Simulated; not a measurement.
In doubt: one-shot GW on d or f shells is unsure, so the values of those runs are not to be relied on.

Rows from a G0W0 calculation on InAgTe2 (I-42d) (G0W0 on PBE, plane waves, PAW; 4×4×4 mesh, 461 empty bands, screening to 84 eV, hard PAW files), in eV. Spin-orbit coupling is left out.

```
row  k  band   start       Σx  Σc at the solution      Vxc
  A  Γ    c2  10.803   -6.760              -3.424  -10.146
  B  Γ    v2   8.518  -19.588               1.742  -17.528
  C  Γ    v1   8.617  -19.758               1.792  -17.647
  D  Γ    c1   9.037  -10.310              -3.288  -13.810
```

Q: Give the quasiparticle energies and the shift of each level.

The quasiparticle equation reads E = start + Σx + Σc(E) − Vxc.

```
row  E (eV)  shift (eV)
  A  10.764      −0.038
  B   8.201      −0.318
  C   8.298      −0.320
  D   9.248      +0.211
```

The gap over the computed points goes from 0.42 eV to 0.95 eV.

Limits: not at the basis limit; d shell near the gap, gap tends to lie low; no spin-orbit coupling; coarse k mesh.

The run (G0W0, PBE, InAgTe2, 8 atoms, k-mesh 4×4×4, cutoff 710 eV, 461 empty bands, screening cutoff 84 eV, contour deformation) took 2.2 min on 1 × NVIDIA H100 80GB HBM3 (shared by up to 6 runs) with 3 threads of AMD EPYC 7R13 (Zen 3), shared host.

[Paths, hosts, dates, memory and timing lines, banners, echoed tables and standing remarks are left out of the program output.]

[Logs are printed without paths, hosts, clocks, repeated set-up lines and the standing remarks that a program may print on its own settings, such as how far it seeks lower states.]

[Runs of the session that timed out or met a known fault of the program may be left out.]

[Cells called generated may have been cut or substituted from an entry of the Crystallography Open Database or the Materials Project.]

[Hosts, paths, dates, database ids (printed as entryN), source tags and the programs' standing remarks are cut or masked in the printed files.]
